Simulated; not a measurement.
# Angle-resolved view of the (100) face of wurtzite AlN (16-atom slab), part 4 of 5

Aim: the bands that angle-resolved photoemission would see on the (100) face of wurtzite AlN (16-atom slab), and the vacuum level.

DFT, PBE, plane-wave PAW, scalar-relativistic; PAW set soft_1.

So far, gap on the k-mesh (eV): step 2 (the crystal that the slab is cut from) 4.21.

**5. Z+1 stand-in on atom 1**

System of this step: Al16N15O. The cell holds 32 atoms: 1 O, 15 N and 16 Al. Cell: a = 6.226 Å, b = 4.981 Å, c = 25.885 Å, α = 90.0°, β = 90.0°, γ = 90.0°. It derives from AlN. Regions: L1, 4 atoms (2 Al, 1 O and 1 N); L2, 4 atoms (2 N and 2 Al); L3, 4 atoms (2 N and 2 Al); mid, 8 atoms (4 Al and 4 N); rest, 12 atoms (6 Al and 6 N). Vacuum lies along c.

An atom with a screened core hole acts much like the next element, so total energies with that element on different sites give core-level shifts. The cell is repeated 2×1×1 to part the stand-in from its images.

Input file input.yaml:

```yaml
crystal:
  lattice:
    - [6.226, 0.0, 0.0]
    - [0.0, 4.981, 0.0]
    - [0.0, 0.0, 25.885102634]
  atoms:
    - { symbol: O, position: [0.125, 0.616554233, 0.6945332474] }
    - { symbol: "N", position: [0.625, 0.616554233, 0.6945332474] }
    - { symbol: Al, position: [0.125, -0.0272790467, 0.688044669] }
    - { symbol: Al, position: [0.625, -0.0272790467, 0.688044669] }
    - { symbol: Al, position: [0.125, 0.5075449851, 0.624756933] }
    - { symbol: Al, position: [0.625, 0.5075449851, 0.624756933] }
    - { symbol: "N", position: [0.125, 0.1239541973, 0.6223567111] }
    - { symbol: "N", position: [0.625, 0.1239541973, 0.6223567111] }
    - { symbol: Al, position: [0.375, -0.00068576, 0.5867078866] }
    - { symbol: Al, position: [0.875, -0.00068576, 0.5867078866] }
    - { symbol: "N", position: [0.375, 0.6187216215, 0.5869406029] }
    - { symbol: "N", position: [0.875, 0.6187216215, 0.5869406029] }
    - { symbol: Al, position: [0.375, 0.5, 0.517358357] }
    - { symbol: Al, position: [0.875, 0.5, 0.517358357] }
    - { symbol: "N", position: [0.375, 0.12, 0.517358357] }
    - { symbol: "N", position: [0.875, 0.12, 0.517358357] }
    - { symbol: Al, position: [0.125, 0.0, 0.482641643] }
    - { symbol: Al, position: [0.625, 0.0, 0.482641643] }
    - { symbol: "N", position: [0.125, 0.62, 0.482641643] }
    - { symbol: "N", position: [0.625, 0.62, 0.482641643] }
    - { symbol: Al, position: [0.125, 0.49931424, 0.4132921134] }
    - { symbol: Al, position: [0.625, 0.49931424, 0.4132921134] }
    - { symbol: "N", position: [0.125, 0.1187216215, 0.4130593971] }
    - { symbol: "N", position: [0.625, 0.1187216215, 0.4130593971] }
    - { symbol: Al, position: [0.375, 0.0075449851, 0.375243067] }
    - { symbol: Al, position: [0.875, 0.0075449851, 0.375243067] }
    - { symbol: "N", position: [0.375, 0.6239541973, 0.3776432889] }
    - { symbol: "N", position: [0.875, 0.6239541973, 0.3776432889] }
    - { symbol: Al, position: [0.375, 0.4727209533, 0.311955331] }
    - { symbol: Al, position: [0.875, 0.4727209533, 0.311955331] }
    - { symbol: "N", position: [0.375, 0.116554233, 0.3054667526] }
    - { symbol: "N", position: [0.875, 0.116554233, 0.3054667526] }
kpoints:
  mp_grid: { grid: [4, 6, 1] }
scf:
  occupations: { method: fermi_dirac, width: 0.02 }
  n_extra_bands: 15
hamiltonian:
  xc: pbe
  pseudopotentials: { kind: paw, paw: { folder: soft_1 } }
output:
  forces: true
  write_potential: true
  volumetric_format: []
efield:
  axis: 3
  dipole_correction: true
```

Launch:

```sh
dft run input.yaml --threads 4 --pin off --max-ram 14336MiB --backend cpu --events-out ev --progress --plain --runs-dir out
```

Numbers of over 12 decimals in the logs are rounded to 6 here.

What it wrote:

```text
[...]
Crystal: 32 atoms, lattice volume = 802.741 Å³
Basis set: ecut = 420 eV, 15739 PW (Γ), exchange–correlation on 90×72×360 points (8 copies of the dense FFT grid, shifted against one another)
Bands: 80, of which v1, the nominal top of the filled ones, is band 65 counted from 1 (64 counted from 0)
Symmetry: 2 space group operations
[...]
k-points: 12 of 24 (time reversal used)
[...]
SCF iter   1: F=—  HF=-14996.547468 eV  |F-HF|=—  |Δ(HF+E_count)|=         —  Δρ=1.19e-1  dr2=1.59e2  ethr=3.10e-3  p=-0.000 e·Å  D=-1.42e-7 V/Å  ΔV_dip=0.00 eV  dr2_dipole=1.31e0  V_vac-E_F(+/−)=7.49/7.49 eV  ⟨swp⟩=9.1  Hψ=5254  notcnv=0  defer=21
efield: sawtooth ramp at fractional position 0.9500 (placed from the atoms, in the widest stretch of the axis that holds none; the zero of the levels goes with the place), width 0.1000; the density the first Hamiltonian is built on has a dipole p = -0.000 e·Å; the dipole correction subtracts the counter field D = -1.42e-7 V/Å, which shifts the + side's vacuum level by +0.00 eV against the − side's; the planar-averaged density in the ramp window peaks in size at 3.3e-6 e/Å³
[...]
SCF iter   2: F=—  HF=-15001.832161 eV  |F-HF|=—  |Δ(HF+E_count)|=    5.28e0  Δρ=1.47e-1  dr2=2.72e2  ethr=3.10e-3  p=0.018 e·Å  D=4.00e-3 V/Å  ΔV_dip=-0.10 eV  dr2_dipole=4.68e1  V_vac-E_F(+/−)=5.14/5.25 eV  ⟨swp⟩=7.3  Hψ=3784  notcnv=0  defer=105
[...]
SCF iter  17: F=-14952.684427 eV  HF=-14952.684427 eV  |F-HF|=1.92e-7  |Δ(HF+E_count)|=   3.09e-7  Δρ=2.49e-6  dr2=6.94e-8  ethr=7.75e-11  p=-0.024 e·Å  D=-5.51e-3 V/Å  ΔV_dip=0.14 eV  dr2_dipole=1.18e-8  V_vac-E_F(+/−)=5.31/5.17 eV  ⟨swp⟩=31.3  Hψ=10871  notcnv=0
SCF 1 converged in 17 iterations: F = -14952.684427 eV  dr2 = 6.94e-8
[...]
WARN: The output density's exchange-correlation potential varies sharply where the density is thin. Do not read a vacuum level from v_tot or v_xc, or from such a field of the output density. On a cell that repeats whose density bears no net charge and no dipole along the vacuum's axis use v_es (v_loc + v_h of the components); under efield.dipole_correction with no amplitude use v_es + v_field, which holds any externa [...]
SCF converged after 17 iterations
Free energy (F): -14952.684427 eV
[...]
Internal energy: -14952.678437 eV  (E = F + TS)
E sigma→0 (E₀):  -14952.681432 eV
Entropy (-TS):   -0.005990 eV (-0.187 meV/atom)
Fermi energy:    0.623621 eV
Dipole field:    D = -0.005442 V/Å  (p = -0.024142 e·Å, saw-weighted, corrected)
Work function:   Φ+ = 5.3138 eV   Φ− = 5.1730 eV
Levels:          The Fermi level and band energies are counted from a zero that moves with the ramp; work functions are not
[...]
--- Forces (eV/Å), atoms counted from 1 ---
  atom   1  O      0.00000000     0.88673078    -2.08418387
  atom   2  N      0.00000000     0.44209372    -0.31046933
  atom   3  Al     0.00000000    -1.40893936     0.61835856
  atom   4  Al     0.00000000    -0.13438799     0.28515089
  atom   5  Al     0.00000000     0.10973313     0.94100168
  atom   6  Al     0.00000000     0.05893917     0.39868607
  atom   7  N      0.00000000    -0.15692830     0.13575006
  atom   8  N      0.00000000     0.06084014    -0.29123809
  atom   9  Al     0.18418745     0.07255325     0.01715868
  atom  10  Al    -0.18418745     0.07255325     0.01715868
  atom  11  N     -0.22100905     0.02351421     0.15845185
  atom  12  N      0.22100905     0.02351421     0.15845185
  atom  13  Al    -0.02153429     0.11215329     0.23701316
  atom  14  Al     0.02153429     0.11215329     0.23701316
  atom  15  N     -0.01158363    -0.14662595     0.18039271
  atom  16  N      0.01158363    -0.14662595     0.18039271
  atom  17  Al     0.00000000     0.14936616    -0.29464903
  atom  18  Al     0.00000000     0.15516828    -0.28534139
  atom  19  N      0.00000000    -0.14189556    -0.15965411
  atom  20  N      0.00000000    -0.14045659    -0.12402501
  atom  21  Al     0.00000000     0.00082578    -0.03139715
  atom  22  Al     0.00000000    -0.00080962    -0.03736079
  atom  23  N      0.00000000     0.01041397     0.01050436
  atom  24  N      0.00000000     0.01015585     0.01575941
  atom  25  Al    -0.00191192    -0.00375517    -0.02288802
  atom  26  Al     0.00191192    -0.00375517    -0.02288802
  atom  27  N      0.00213677    -0.00140129     0.02209337
  atom  28  N     -0.00213677    -0.00140129     0.02209337
  atom  29  Al     0.00004401    -0.00836981    -0.03567170
  atom  30  Al    -0.00004401    -0.00836981    -0.03567170
  atom  31  N      0.00042728     0.00145425     0.04999484
  atom  32  N     -0.00042728     0.00145425     0.04999484
  max |Σ_I F_I| component: 1.05e-4 eV/Å
--- Band table (eV; the first three rows and the last of 12) ---
  k-point 0: bands = [... 61 lower, -0.6071, -0.1823, 0.0886, 0.3221, 0.7807, 2.1731, 2.2540, 2.5576, ... 11 higher]
  k-point 1: bands = [... 61 lower, -0.6064, 0.1157, 0.2429, 0.3319, 0.7799, 1.9429, 2.0548, 2.6838, ... 11 higher]
  k-point 2: bands = [... 61 lower, -0.5447, 0.3567, 0.4252, 0.5374, 0.7791, 1.5820, 1.7329, 3.0207, ... 11 higher]
  k-point 11: bands = [... 61 lower, -0.6012, -0.5001, -0.4067, 0.8727, 1.1875, 1.1876, 1.3693, 4.3107, ... 11 higher]
```

Run time: 78 s. Hardware: 4 threads of Intel Xeon at 2.50GHz (Skylake/Cascade Lake), shared host; peak memory 1.8 GiB; 4.8 min of CPU time.

This run has no spin polarisation although its electron count is odd.

This step gave:

| Item | Value |
| --- | --- |
| free energy | -14952.6844 eV |
| energy at zero smearing | -14952.6814 eV |
| smearing term TS | 0.005990 eV |
| Fermi energy | 0.6236 eV |
| symmetry operations | 2 |

**6. Z+1 stand-in on atom 3**

A single point: the atoms stay put, and the electrons are solved self-consistently.

System of this step: Al15SiN16. The cell holds 32 atoms: 16 N, 1 Si and 15 Al. Its edges and angles: a = 6.226 Å, b = 4.981 Å, c = 25.885 Å, α = 90.0°, β = 90.0°, γ = 90.0°. It derives from AlN. Regions: L1, 4 atoms (1 Si, 1 Al and 2 N); L2, 4 atoms (2 N and 2 Al); L3, 4 atoms (2 N and 2 Al); mid, 8 atoms (4 Al and 4 N); rest, 12 atoms (6 Al and 6 N). Vacuum lies along c.

The same swap on atom 3.

Edit input.yaml of step 5 so:

```diff
@@ -6,5 +6,5 @@
   atoms:
-    - { symbol: O, position: [0.125, 0.616554233, 0.6945332474] }
+    - { symbol: "N", position: [0.125, 0.616554233, 0.6945332474] }
     - { symbol: "N", position: [0.625, 0.616554233, 0.6945332474] }
-    - { symbol: Al, position: [0.125, -0.0272790467, 0.688044669] }
+    - { symbol: Si, position: [0.125, -0.0272790467, 0.688044669] }
     - { symbol: Al, position: [0.625, -0.0272790467, 0.688044669] }
```

What it wrote:

```text
[...]
Crystal: 32 atoms, lattice volume = 802.741 Å³
Basis set: ecut = 420 eV, 15739 PW (Γ), exchange–correlation on 90×72×360 points (8 copies of the dense FFT grid, shifted against one another)
Bands: 80, of which v1, the nominal top of the filled ones, is band 65 counted from 1 (64 counted from 0)
Symmetry: 2 space group operations
[...]
k-point 1: bands = [... 61 lower, -0.7106, -0.1092, 0.0931, 0.6317, 0.7483, 1.5841, 1.7995, 2.0674, ... 11 higher]
  k-point 2: bands = [... 61 lower, -0.6869, 0.1118, 0.3918, 0.6309, 0.7370, 1.2723, 1.4396, 2.4212, ... 11 higher]
  k-point 11: bands = [... 61 lower, -0.7435, -0.7006, -0.5198, 0.4740, 1.0410, 1.0412, 1.2074, 3.7142, ... 11 higher]
[key lines of the parts left out:]
SCF converged after 23 iterations
Free energy (F): -14865.634296 eV
Fermi energy:    0.471759 eV
Dipole field:    D = -0.025970 V/Å  (p = -0.115211 e·Å, saw-weighted, corrected)
Work function:   Φ+ = 5.8449 eV   Φ− = 5.1726 eV
```

It took 91 s on 4 threads; peak memory 1.8 GiB; 5.7 min of CPU time.

This step gave:

| Quantity | Value |
| --- | --- |
| free energy | -14865.6343 eV |
| energy at zero smearing | -14865.6258 eV |
| smearing term TS | 0.01702 eV |
| Fermi energy | 0.4718 eV |

**7. Z+1 stand-in on atom 7**

System of this step: Al16N15O. The cell holds 32 atoms: 15 N, 16 Al and 1 O. Cell: a = 6.226 Å, b = 4.981 Å, c = 25.885 Å, α = 90.0°, β = 90.0°, γ = 90.0°. It derives from AlN. Regions: L1, 4 atoms (2 Al and 2 N); L2, 4 atoms (1 O, 1 N and 2 Al); L3, 4 atoms (2 N and 2 Al); mid, 8 atoms (4 Al and 4 N); rest, 12 atoms (6 Al and 6 N). Vacuum lies along c.

The same swap on atom 7.

Edit input.yaml of step 6 so:

```diff
@@ -8,3 +8,3 @@
     - { symbol: "N", position: [0.625, 0.616554233, 0.6945332474] }
-    - { symbol: Si, position: [0.125, -0.0272790467, 0.688044669] }
+    - { symbol: Al, position: [0.125, -0.0272790467, 0.688044669] }
     - { symbol: Al, position: [0.625, -0.0272790467, 0.688044669] }
@@ -12,3 +12,3 @@
     - { symbol: Al, position: [0.625, 0.5075449851, 0.624756933] }
-    - { symbol: "N", position: [0.125, 0.1239541973, 0.6223567111] }
+    - { symbol: O, position: [0.125, 0.1239541973, 0.6223567111] }
     - { symbol: "N", position: [0.625, 0.1239541973, 0.6223567111] }
```

What it wrote:

```text
[...]
Crystal: 32 atoms, lattice volume = 802.741 Å³
Basis set: ecut = 420 eV, 15739 PW (Γ), exchange–correlation on 90×72×360 points (8 copies of the dense FFT grid, shifted against one another)
Bands: 80, of which v1, the nominal top of the filled ones, is band 65 counted from 1 (64 counted from 0)
Symmetry: 2 space group operations
[...]
k-point 1: bands = [... 61 lower, -0.4993, -0.0793, 0.4106, 1.0198, 1.0543, 1.8895, 2.1569, 2.5309, ... 11 higher]
  k-point 2: bands = [... 61 lower, -0.4941, 0.5328, 0.7724, 1.0220, 1.0532, 1.4832, 1.7926, 2.7660, ... 11 higher]
  k-point 11: bands = [... 61 lower, -0.4376, -0.3968, -0.3938, 1.2540, 1.3232, 1.4410, 1.4410, 3.7453, ... 11 higher]
[key lines of the parts left out:]
SCF converged after 16 iterations
Free energy (F): -14950.564609 eV
Fermi energy:    0.916771 eV
Dipole field:    D = -0.003321 V/Å  (p = -0.014734 e·Å, saw-weighted, corrected)
Work function:   Φ+ = 5.2674 eV   Φ− = 5.1815 eV
```

Run time: 73 s. Hardware: 4 threads; peak memory 1.8 GiB; 4.6 min of CPU time.

This step gave:

* free energy: -14950.5646 eV
* energy at zero smearing: -14950.5591 eV
* smearing term TS: 0.01110 eV
* Fermi energy: 0.9168 eV

**8. Z+1 stand-in on atom 5**

System of this step: Al15SiN16. The cell holds 32 atoms: 16 N, 15 Al and 1 Si. Its edges and angles: a = 6.226 Å, b = 4.981 Å, c = 25.885 Å, α = 90.0°, β = 90.0°, γ = 90.0°. It derives from AlN. Regions: L1, 4 atoms (2 Al and 2 N); L2, 4 atoms (2 N, 1 Si and 1 Al); L3, 4 atoms (2 N and 2 Al); mid, 8 atoms (4 Al and 4 N); rest, 12 atoms (6 Al and 6 N). Vacuum lies along c.

The same swap on atom 5.

Edit input.yaml of step 7 so:

```diff
@@ -10,5 +10,5 @@
     - { symbol: Al, position: [0.625, -0.0272790467, 0.688044669] }
-    - { symbol: Al, position: [0.125, 0.5075449851, 0.624756933] }
+    - { symbol: Si, position: [0.125, 0.5075449851, 0.624756933] }
     - { symbol: Al, position: [0.625, 0.5075449851, 0.624756933] }
-    - { symbol: O, position: [0.125, 0.1239541973, 0.6223567111] }
+    - { symbol: "N", position: [0.125, 0.1239541973, 0.6223567111] }
     - { symbol: "N", position: [0.625, 0.1239541973, 0.6223567111] }
```

What it wrote:

```text
[...]
Crystal: 32 atoms, lattice volume = 802.741 Å³
Basis set: ecut = 420 eV, 15739 PW (Γ), exchange–correlation on 90×72×360 points (8 copies of the dense FFT grid, shifted against one another)
Bands: 80, of which v1, the nominal top of the filled ones, is band 65 counted from 1 (64 counted from 0)
Symmetry: 2 space group operations
[...]
k-point 1: bands = [... 61 lower, -0.4532, 0.2147, 0.4575, 0.9727, 1.0965, 2.0255, 2.1968, 2.8210, ... 11 higher]
  k-point 2: bands = [... 61 lower, -0.4487, 0.6221, 0.8141, 0.9680, 1.0956, 1.6693, 1.8319, 3.1327, ... 11 higher]
  k-point 11: bands = [... 61 lower, -0.3926, -0.3482, -0.3470, 1.2168, 1.4592, 1.4828, 1.4830, 3.7128, ... 11 higher]
[key lines of the parts left out:]
SCF converged after 20 iterations
Free energy (F): -14865.123195 eV
Fermi energy:    0.957435 eV
Dipole field:    D = 0.000805 V/Å  (p = 0.003571 e·Å, saw-weighted, corrected)
Work function:   Φ+ = 5.1630 eV   Φ− = 5.1838 eV
```

It took 86 s on 4 threads; peak memory 1.8 GiB.

This step gave:

```
free energy             : -14865.1232 eV
energy at zero smearing : -14865.1139 eV
smearing term TS        : 0.01855 eV
Fermi energy            : 0.9574 eV
```

**9. Z+1 stand-in on atom 11**

System of this step: Al16N15O. The cell holds 32 atoms: 15 N, 16 Al and 1 O. Its edges and angles: a = 6.226 Å, b = 4.981 Å, c = 25.885 Å, α = 90.0°, β = 90.0°, γ = 90.0°. It derives from AlN. Regions: L1, 4 atoms (2 Al and 2 N); L2, 4 atoms (2 N and 2 Al); L3, 4 atoms (1 O, 1 N and 2 Al); mid, 8 atoms (4 Al and 4 N); rest, 12 atoms (6 Al and 6 N). Vacuum lies along c.

The same swap on atom 11.

Edit input.yaml of step 8 so:

```diff
@@ -10,3 +10,3 @@
     - { symbol: Al, position: [0.625, -0.0272790467, 0.688044669] }
-    - { symbol: Si, position: [0.125, 0.5075449851, 0.624756933] }
+    - { symbol: Al, position: [0.125, 0.5075449851, 0.624756933] }
     - { symbol: Al, position: [0.625, 0.5075449851, 0.624756933] }
@@ -16,3 +16,3 @@
     - { symbol: Al, position: [0.875, -0.00068576, 0.5867078866] }
-    - { symbol: "N", position: [0.375, 0.6187216215, 0.5869406029] }
+    - { symbol: O, position: [0.375, 0.6187216215, 0.5869406029] }
     - { symbol: "N", position: [0.875, 0.6187216215, 0.5869406029] }
```

What it wrote:

```text
[...]
Crystal: 32 atoms, lattice volume = 802.741 Å³
Basis set: ecut = 420 eV, 15739 PW (Γ), exchange–correlation on 90×72×360 points (8 copies of the dense FFT grid, shifted against one another)
Bands: 80, of which v1, the nominal top of the filled ones, is band 65 counted from 1 (64 counted from 0)
Symmetry: 2 space group operations
[...]
k-point 1: bands = [... 61 lower, -0.4010, 0.2259, 0.4846, 1.0900, 1.1878, 1.9949, 2.2407, 2.6813, ... 11 higher]
  k-point 2: bands = [... 61 lower, -0.3973, 0.7384, 0.8746, 1.0863, 1.1868, 1.6564, 1.8720, 2.7784, ... 11 higher]
  k-point 11: bands = [... 61 lower, -0.4340, -0.2945, -0.2906, 1.4445, 1.4648, 1.5562, 1.5570, 3.5063, ... 11 higher]
[key lines of the parts left out:]
SCF converged after 18 iterations
Free energy (F): -14950.470294 eV
Fermi energy:    1.053172 eV
Dipole field:    D = 0.000319 V/Å  (p = 0.001414 e·Å, saw-weighted, corrected)
Work function:   Φ+ = 5.1871 eV   Φ− = 5.1953 eV
```

Wall time 81 s (4 threads); peak memory 1.8 GiB.

Numbers from this step:

```yaml
free_energy: -14950.4703 eV
energy_at_zero_smearing: -14950.4624 eV
smearing_term_ts: 0.01586 eV
fermi_energy: 1.053 eV
```

(Part 4 of 5 ends here.)

[Logs are printed without paths, hosts, clocks, repeated set-up lines and the standing remarks that a program may print on its own settings, such as how far it seeks lower states.]

[Hosts, paths, dates, database ids (printed as entryN), source tags and the programs' standing remarks are cut or masked in the printed files.]

[Maps of the electrostatic potential energy from the program leave out the sawtooth potential of an applied field or a dipole correction, so their vacuum need not be flat; work functions include it.]
